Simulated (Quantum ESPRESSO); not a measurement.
**Collinear magnetic orders of CoPS3 with Quantum ESPRESSO**

Does CoPS3 prefer parallel or opposed moments?

Calculated with Quantum ESPRESSO 7.5; PBE with U = 3.5 eV on Co d (ortho-atomic projectors); plane waves with GBRV 1.5 PBE potentials, no spin-orbit coupling.

The experiments to compare with:

For CoPS3, monoclinic layered (single crystal, mostly single-domain, 4 K), “The magnetic properties and structure of the quasi-two-dimensional antiferromagnet CoPS3” (2017, arxiv:1706.07989) gives, by single-crystal neutron diffraction (D10): moment (total ordered moment per Co, refined from D10 data) 3.36 ± 0.09 μB [refined total moment including orbital part; model-dependent, the other refinement of the …].

This is a report of a sequence of runs, with most program output left out.

### Step 1. Starting point

The structure is monoclinic, space group C2/m (No. 12). The conventional cell has a = 5.770 Å, b = 9.993 Å, c = 6.860 Å, α = 90.00°, β = 106.34°, γ = 90.00°. Nearest to Co lie 6 S at 2.35 to 2.36 Å. P has 3 S at 2.07 to 2.08 Å and 1 P at 2.16 Å nearest. Nearest to S lie 1 P at 2.07 Å and 2 Co at 2.35 Å. Nearest to S lie 1 P at 2.08 Å and 2 Co at 2.36 Å. Farther neighbours and most contacts between anions are not listed.

The cell comes from Materials Project 2023-11-01, a database of computed structures, and need not be the stable phase.

### Step 2. Run 1, typed as ferro ++

The signs are those of the starting moments on the seeded atoms, the atoms that are given a moment.

File pw.in:

```
&CONTROL
  calculation = 'scf'
  prefix = 'pwscf'
  outdir = './tmp'
  pseudo_dir = './pseudo'
  disk_io = 'nowf'
  tprnfor = .true.
  tstress = .true.
/
&SYSTEM
  ibrav = 0
  celldm(1) = 8
  nat = 10
  ntyp = 3
  ecutwfc = 40
  ecutrho = 280
  nbnd = 56
  occupations = 'smearing'
  smearing = 'fd'
  degauss = 0.00146997
  nspin = 2
  starting_magnetization(1) = 0.1765
  starting_magnetization(2) = 0
  starting_magnetization(3) = 0
/
&ELECTRONS
  conv_thr = 2d-08
  electron_maxstep = 150
  mixing_beta = 0.3
/
ATOMIC_SPECIES
Co     58.9332 co_pbe_v1.2.uspp.F.UPF
P      30.9738 p_pbe_v1.5.uspp.F.UPF
S      32.0600 s_pbe_v1.4.uspp.F.UPF
CELL_PARAMETERS alat
   0.6815325614355   -1.1802364824711    0.0000000000000
   0.6815325614355    1.1802364824711    0.0000000000000
  -0.4557709969944    0.0000000000000    1.5549306698146
ATOMIC_POSITIONS crystal
Co      0.3332840000    0.6667160000    0.5000000000
Co      0.6667160000    0.3332840000    0.5000000000
P       0.0556550000    0.0556550000    0.6643210000
P       0.9443450000    0.9443450000    0.3356790000
S       0.0727000000    0.4273870000    0.7173930000
S       0.5726130000    0.9273000000    0.2826070000
S       0.2811000000    0.2811000000    0.2818470000
S       0.7189000000    0.7189000000    0.7181530000
S       0.4273870000    0.0727000000    0.7173930000
S       0.9273000000    0.5726130000    0.2826070000
K_POINTS automatic
6 6 6 0 0 0
HUBBARD {ortho-atomic}
U Co-3d 3.5000
```

Started as:

```sh
OMP_NUM_THREADS=1 mpirun -n 8 pw.x -nk 8 -in pw.in > pw.out
```

The job ended after 4.4 min (8 MPI ranks of Arm Neoverse V1, shared host; peak memory 2.2 GiB; 35 min of CPU time).

Spin moment in the atom's sphere by atom:

```csv
atom,spin moment in the atom's sphere (μB)
Co1,2.38
Co2,2.38
P3,0.03
P4,0.03
S5,0.09
S6,0.09
S7,0.09
S8,0.09
S9,0.09
S10,0.09
```

Numbers from this step:

- smearing term TS: 1.28e-10 eV
- pressure: 7.908 GPa
- magnetization: 6 μB
- absolute magnetization: 6.117 μB
- final state: ferromagnetic

Spin density in the ac plane of the conventional cell at fractional y = 0.000, with atoms of P and S within 0.2 Å of it.

Ten even steps from '0' (-0.005 e/Å³) to '9' (0.054 e/Å³), each cell a mean:
```
1111111000011111
1111111100111221
2222111111113322
3543211111124532
4553221112243211
1122211114564300
1112110014799410
1111100002576311
2111000000122111
2111100000000111
1112431000001112
1126984100011111
0026766311112211
1013644211122333
2234312111123465
2244311111112343
1222111111111222
1111110001111111
1111100000011111
```
Columns run along a (5.8 Å), rows up along c (6.9 Å), edges of the conventional cell, whose origin can differ from the input's. Atoms in or near the plane, at fractional coordinates: P at (0.06, 0.66), P at (0.94, 0.34), S at (0.28, 0.28), S at (0.72, 0.72).

Valence density in the ac plane of the conventional cell at fractional y = 0.000, with atoms of P and S within 0.2 Å of it. It is the smooth field of the valence electrons, not physical close to the nuclei.

Values in e/Å³, 19 rows by 16 columns, each cell a mean:
```
0.0 0.0 0.0 0.0 0.0 0.0 0.0 0.0 0.0 0.0 0.0 0.0 0.1 0.1 0.1 0.0
0.1 0.0 0.0 0.0 0.0 0.0 0.0 0.0 0.0 0.0 0.1 0.2 0.2 0.2 0.1 0.1
0.1 0.1 0.1 0.1 0.1 0.0 0.0 0.0 0.0 0.1 0.3 0.6 0.7 0.5 0.3 0.2
0.3 0.4 0.4 0.3 0.2 0.1 0.0 0.0 0.1 0.3 0.8 1.1 1.1 0.9 0.6 0.4
0.6 0.4 0.5 0.5 0.2 0.1 0.1 0.1 0.2 0.6 0.9 0.8 0.8 1.0 0.8 0.7
0.5 0.7 0.4 0.5 0.2 0.1 0.1 0.1 0.3 0.8 0.8 0.9 0.8 1.1 1.0 0.8
0.7 0.9 0.4 0.4 0.2 0.1 0.1 0.1 0.3 0.8 1.0 0.9 1.0 0.9 0.8 0.6
0.6 0.6 0.5 0.3 0.1 0.1 0.1 0.1 0.3 0.6 0.8 0.8 0.6 0.5 0.6 0.7
0.9 0.7 0.4 0.2 0.1 0.1 0.1 0.1 0.2 0.3 0.3 0.3 0.2 0.3 0.4 0.8
0.9 0.6 0.3 0.2 0.2 0.2 0.2 0.2 0.2 0.1 0.1 0.1 0.1 0.2 0.5 0.8
0.8 0.6 0.4 0.3 0.4 0.5 0.5 0.3 0.2 0.1 0.1 0.1 0.1 0.3 0.6 0.8
0.5 0.7 0.6 0.7 0.9 1.0 0.9 0.4 0.2 0.1 0.1 0.1 0.2 0.5 0.5 0.6
0.5 0.9 1.0 1.0 0.8 0.8 1.0 0.5 0.2 0.1 0.1 0.1 0.3 0.5 0.5 1.3
0.7 0.9 1.1 0.9 1.0 0.8 0.9 0.4 0.1 0.1 0.1 0.2 0.4 0.6 0.4 0.4
0.5 0.6 0.9 1.0 0.8 1.0 0.7 0.2 0.1 0.0 0.1 0.1 0.3 0.5 0.5 0.5
0.2 0.3 0.6 0.9 1.0 0.7 0.3 0.1 0.0 0.0 0.0 0.1 0.2 0.2 0.2 0.2
0.1 0.2 0.3 0.4 0.4 0.2 0.1 0.0 0.0 0.0 0.0 0.0 0.1 0.1 0.1 0.1
0.0 0.1 0.1 0.1 0.1 0.1 0.0 0.0 0.0 0.0 0.0 0.0 0.0 0.0 0.0 0.0
0.0 0.0 0.0 0.0 0.0 0.0 0.0 0.0 0.0 0.0 0.0 0.0 0.0 0.0 0.0 0.0
```
Columns run along a (5.8 Å), rows up along c (6.9 Å), edges of the conventional cell, whose origin can differ from the input's. Atoms in or near the plane, at fractional coordinates: P at (0.06, 0.66), P at (0.94, 0.34), S at (0.28, 0.28), S at (0.72, 0.72).

### Step 3. Run 2, typed as antiferro +−

pw.in, as its differences from that of step 2:

```diff
@@ -13,6 +13,6 @@
   nat = 10
-  ntyp = 3
+  ntyp = 4
   ecutwfc = 40
   ecutrho = 280
-  nbnd = 56
+  nbnd = 53
   occupations = 'smearing'
@@ -22,4 +22,5 @@
   starting_magnetization(1) = 0.1765
-  starting_magnetization(2) = 0
+  starting_magnetization(2) = -0.1765
   starting_magnetization(3) = 0
+  starting_magnetization(4) = 0
 /
@@ -31,3 +32,4 @@
 ATOMIC_SPECIES
-Co     58.9332 co_pbe_v1.2.uspp.F.UPF
+Co1    58.9332 co_pbe_v1.2.uspp.F.UPF
+Co2    58.9332 co_pbe_v1.2.uspp.F.UPF
 P      30.9738 p_pbe_v1.5.uspp.F.UPF
@@ -39,4 +41,4 @@
 ATOMIC_POSITIONS crystal
-Co      0.3332840000    0.6667160000    0.5000000000
-Co      0.6667160000    0.3332840000    0.5000000000
+Co1     0.3332840000    0.6667160000    0.5000000000
+Co2     0.6667160000    0.3332840000    0.5000000000
 P       0.0556550000    0.0556550000    0.6643210000
@@ -52,2 +54,3 @@
 HUBBARD {ortho-atomic}
-U Co-3d 3.5000
+U Co1-3d 3.5000
+U Co2-3d 3.5000
```

Run time: 4.4 min. Hardware: 8 MPI ranks; peak memory 2.2 GiB; 35 min of CPU time.

Spin moment in the atom's sphere by atom:

```csv
atom,spin moment in the atom's sphere (μB)
Co1,2.33
Co2,-2.33
P3,0.00
P4,0.00
S5,0.00
S6,0.00
S7,0.00
S8,0.00
S9,0.00
S10,0.00
```

Numbers from this step:

```
smearing term TS       : 3.29e-16 eV
pressure               : 7.451 GPa
magnetization          : 0 μB
absolute magnetization : 5.356 μB
final state            : antiferromagnetic
```

Spin density in the ac plane of the conventional cell at fractional y = 0.000, with atoms of P and S within 0.2 Å of it.

Ten even steps from '0' (-2.09 × 1e-6 e/Å³) to '9' (3.12 × 1e-6 e/Å³), each cell a mean:
```
4444333333344444
4443333333345554
4433333333357854
3333333333359963
2444333343366521
2245444444475310
3245444444467522
3334444443356533
3333334554334433
3333334554333333
3345433454444333
3347743444444433
2135754444444531
0024763444444533
2368633333333343
4489743333333334
4476543333333344
4454443333333444
4444433333334444
```
Columns run along a (5.8 Å), rows up along c (6.9 Å), edges of the conventional cell, whose origin can differ from the input's. Atoms in or near the plane, at fractional coordinates: P at (0.06, 0.66), P at (0.94, 0.34), S at (0.28, 0.28), S at (0.72, 0.72).

Valence density in the ac plane of the conventional cell at fractional y = 0.000, with atoms of P and S within 0.2 Å of it. It is the smooth field of the valence electrons, not physical close to the nuclei.

Ten even steps from '_' (0.0 e/Å³) to '@' (1.3 e/Å³), each cell a mean:
```
________________________________
______________________......____
......______________::==++==::..
::::::::..________::++%%%%##==::
==--==--..______..==##**++##**++
==++----..______::++**##**%%##**
++**----..______::++##**##****==
====--::________..==****==--==++
##++::..________..::::::....--++
**==::................____..--**
**==::::--==--::..______..::==**
--++==++####**--..______..----==
--**####****##--..____..::--==@@
++**%%**%%****--______..::==::--
====**##**##++..______..::------
..::==####++::__________........
__..::----..____________________
________________________________
________________________________
```
Columns run along a (5.8 Å), rows up along c (6.9 Å), edges of the conventional cell, whose origin can differ from the input's. Atoms in or near the plane, at fractional coordinates: P at (0.06, 0.66), P at (0.94, 0.34), S at (0.28, 0.28), S at (0.72, 0.72).

### Step 4. Run 3 (antiferro q=(0,1/2,0) +−−+)

This order needs a doubled cell of 20 atoms. The wavevector q is in fractions of the reciprocal vectors of the crystal's primitive cell, as the cells of these inputs are built from it; moments change sign between cells as cos(2π q·R).

File pw.in:

```
&CONTROL
  calculation = 'scf'
  prefix = 'pwscf'
  outdir = './tmp'
  pseudo_dir = './pseudo'
  disk_io = 'nowf'
  tprnfor = .true.
  tstress = .true.
/
&SYSTEM
  ibrav = 0
  celldm(1) = 8
  nat = 20
  ntyp = 4
  ecutwfc = 40
  ecutrho = 280
  nbnd = 102
  occupations = 'smearing'
  smearing = 'fd'
  degauss = 0.00146997
  nspin = 2
  starting_magnetization(1) = 0.1765
  starting_magnetization(2) = -0.1765
  starting_magnetization(3) = 0
  starting_magnetization(4) = 0
/
&ELECTRONS
  conv_thr = 4d-08
  electron_maxstep = 150
  mixing_beta = 0.3
/
ATOMIC_SPECIES
Co1    58.9332 co_pbe_v1.2.uspp.F.UPF
Co2    58.9332 co_pbe_v1.2.uspp.F.UPF
P      30.9738 p_pbe_v1.5.uspp.F.UPF
S      32.0600 s_pbe_v1.4.uspp.F.UPF
CELL_PARAMETERS alat
   0.6815325614355   -1.1802364824711    0.0000000000000
   1.3630651228709    2.3604729649421    0.0000000000000
  -0.4557709969944    0.0000000000000    1.5549306698146
ATOMIC_POSITIONS crystal
Co1     0.3332840000    0.3333580000    0.5000000000
Co2     0.3332840000    0.8333580000    0.5000000000
Co2     0.6667160000    0.1666420000    0.5000000000
Co1     0.6667160000    0.6666420000    0.5000000000
P       0.0556550000    0.0278275000    0.6643210000
P       0.0556550000    0.5278275000    0.6643210000
P       0.9443450000    0.4721725000    0.3356790000
P       0.9443450000    0.9721725000    0.3356790000
S       0.0727000000    0.2136935000    0.7173930000
S       0.0727000000    0.7136935000    0.7173930000
S       0.5726130000    0.4636500000    0.2826070000
S       0.5726130000    0.9636500000    0.2826070000
S       0.2811000000    0.1405500000    0.2818470000
S       0.2811000000    0.6405500000    0.2818470000
S       0.7189000000    0.3594500000    0.7181530000
S       0.7189000000    0.8594500000    0.7181530000
S       0.4273870000    0.0363500000    0.7173930000
S       0.4273870000    0.5363500000    0.7173930000
S       0.9273000000    0.2863065000    0.2826070000
S       0.9273000000    0.7863065000    0.2826070000
K_POINTS automatic
6 3 6 0 0 0
HUBBARD {ortho-atomic}
U Co1-3d 3.5000
U Co2-3d 3.5000
```

Wall time 27 min (8 MPI ranks); peak memory 6.1 GiB.

Spin moment in the atom's sphere by atom:

```csv
atom,spin moment in the atom's sphere (μB)
Co1,2.37
Co2,-2.37
Co3,-2.37
Co4,2.37
P5,0.00
P6,0.00
P7,0.00
P8,0.00
S9,0.00
S10,0.00
S11,0.08
S12,-0.08
S13,0.00
S14,0.00
S15,0.00
S16,0.00
S17,-0.08
S18,0.08
S19,0.00
S20,0.00
```

This step gave:

- smearing term TS: 2.89e-12 eV
- pressure: 7.895 GPa
- magnetization: 0 μB
- absolute magnetization: 11.27 μB
- final state: antiferromagnetic

### Step 5. Start 4: antiferro q=(0,1/2,0) +−+−

The cell is doubled to 20 atoms to hold this order.

pw.in, as its differences from that of step 4:

```diff
@@ -43,4 +43,4 @@
 Co2     0.3332840000    0.8333580000    0.5000000000
-Co2     0.6667160000    0.1666420000    0.5000000000
-Co1     0.6667160000    0.6666420000    0.5000000000
+Co1     0.6667160000    0.1666420000    0.5000000000
+Co2     0.6667160000    0.6666420000    0.5000000000
 P       0.0556550000    0.0278275000    0.6643210000
```

Elapsed: 29 min, on 8 MPI ranks; peak memory 6.1 GiB.

Numbers from this step:

```
smearing term TS       : 2.49e-15 eV
pressure               : 7.455 GPa
magnetization          : 0 μB
absolute magnetization : 11.17 μB
final state            : antiferromagnetic
largest moment         : 2.334 μB
```

### Step 6. The states side by side

An order is kept where moments of 0.15 μB or more survive with the typed signs; meshes match where a doubled cell samples the same k points as the first cell.

Orders:

```csv
start,final state,typed order kept,energy over the lowest (meV a seeded atom),largest site moment (μB),net moment (μB a cell of the first run),mesh matched,CPU time (s)
ferro ++,ferromagnetic,yes,57.29,2.375,6,yes,2124
antiferro +-,antiferromagnetic,yes,2.929,2.333,0,yes,2122
"antiferro q=(0,1/2,0) +--+",antiferromagnetic,yes,57.88,2.367,0,yes,13193
"antiferro q=(0,1/2,0) +-+-",antiferromagnetic,yes,0,2.334,0,yes,13712
```

### Step 7. Occupations of the corrected shells in the lowest state

Occupations of the Hubbard shells:

```csv
block,type,shell,spin,electrons,occupation numbers
1,Co1,3d,up,4.916,0.979 0.980 0.982 0.982 0.993
1,Co1,3d,down,2.561,0.066 0.288 0.295 0.955 0.957
2,Co2,3d,up,2.561,0.066 0.288 0.295 0.955 0.957
2,Co2,3d,down,4.916,0.979 0.980 0.982 0.982 0.993
3,Co1,3d,up,4.916,0.979 0.980 0.982 0.982 0.993
3,Co1,3d,down,2.561,0.066 0.288 0.295 0.955 0.957
4,Co2,3d,up,2.561,0.066 0.288 0.295 0.955 0.957
4,Co2,3d,down,4.916,0.979 0.980 0.982 0.982 0.993
```

### Step 8. Results

```yaml
lowest_state_found: antiferromagnetic (from antiferro q=(0,1/2,0) +-+-)
largest_site_moment: 2.33 μB
next_state_with_moments: antiferromagnetic, 2.93 meV a seeded atom higher
```

In words: The two lowest states lie so close that the mesh, the smearing, the functional or spin–orbit coupling could swap them. This is the lowest of 4 collinear or spinless starts, no proof of the ground state. A computed site moment is spin alone and hangs on the region that is counted: the program's spheres do not touch and miss the tail of the moment. Measured moments hold any orbital part as well, and belong to the order of the sample, which need not be the order of this run.

Calculation against experiment:

```
        quantity  measured   in the sphere  projected shell
moment (Co) (μB)      3.36  2.33 (-30.5 %)   2.36 (-29.9 %)
```

Measured values from arxiv:1706.07989 (2017).

How well it matches: For the moment, of the levels listed nearest comes projected shell (-29.9 %) and farthest in the sphere (-30.5 %). No cell relaxation is part of this session.

[Logs and program files are shortened in this print: banners, set-up blocks, solver, clock and traceback lines can be left out without a mark of their own.]

[Logs are printed without paths, hosts, clocks, repeated set-up lines and the standing remarks that a program may print on its own settings, such as how far it seeks lower states.]

[Hosts, paths, dates, database ids (printed as entryN), source tags and the programs' standing remarks are cut or masked in the printed files.]

[Where a cell is said to come from a database of computed structures, the database is the Materials Project.]
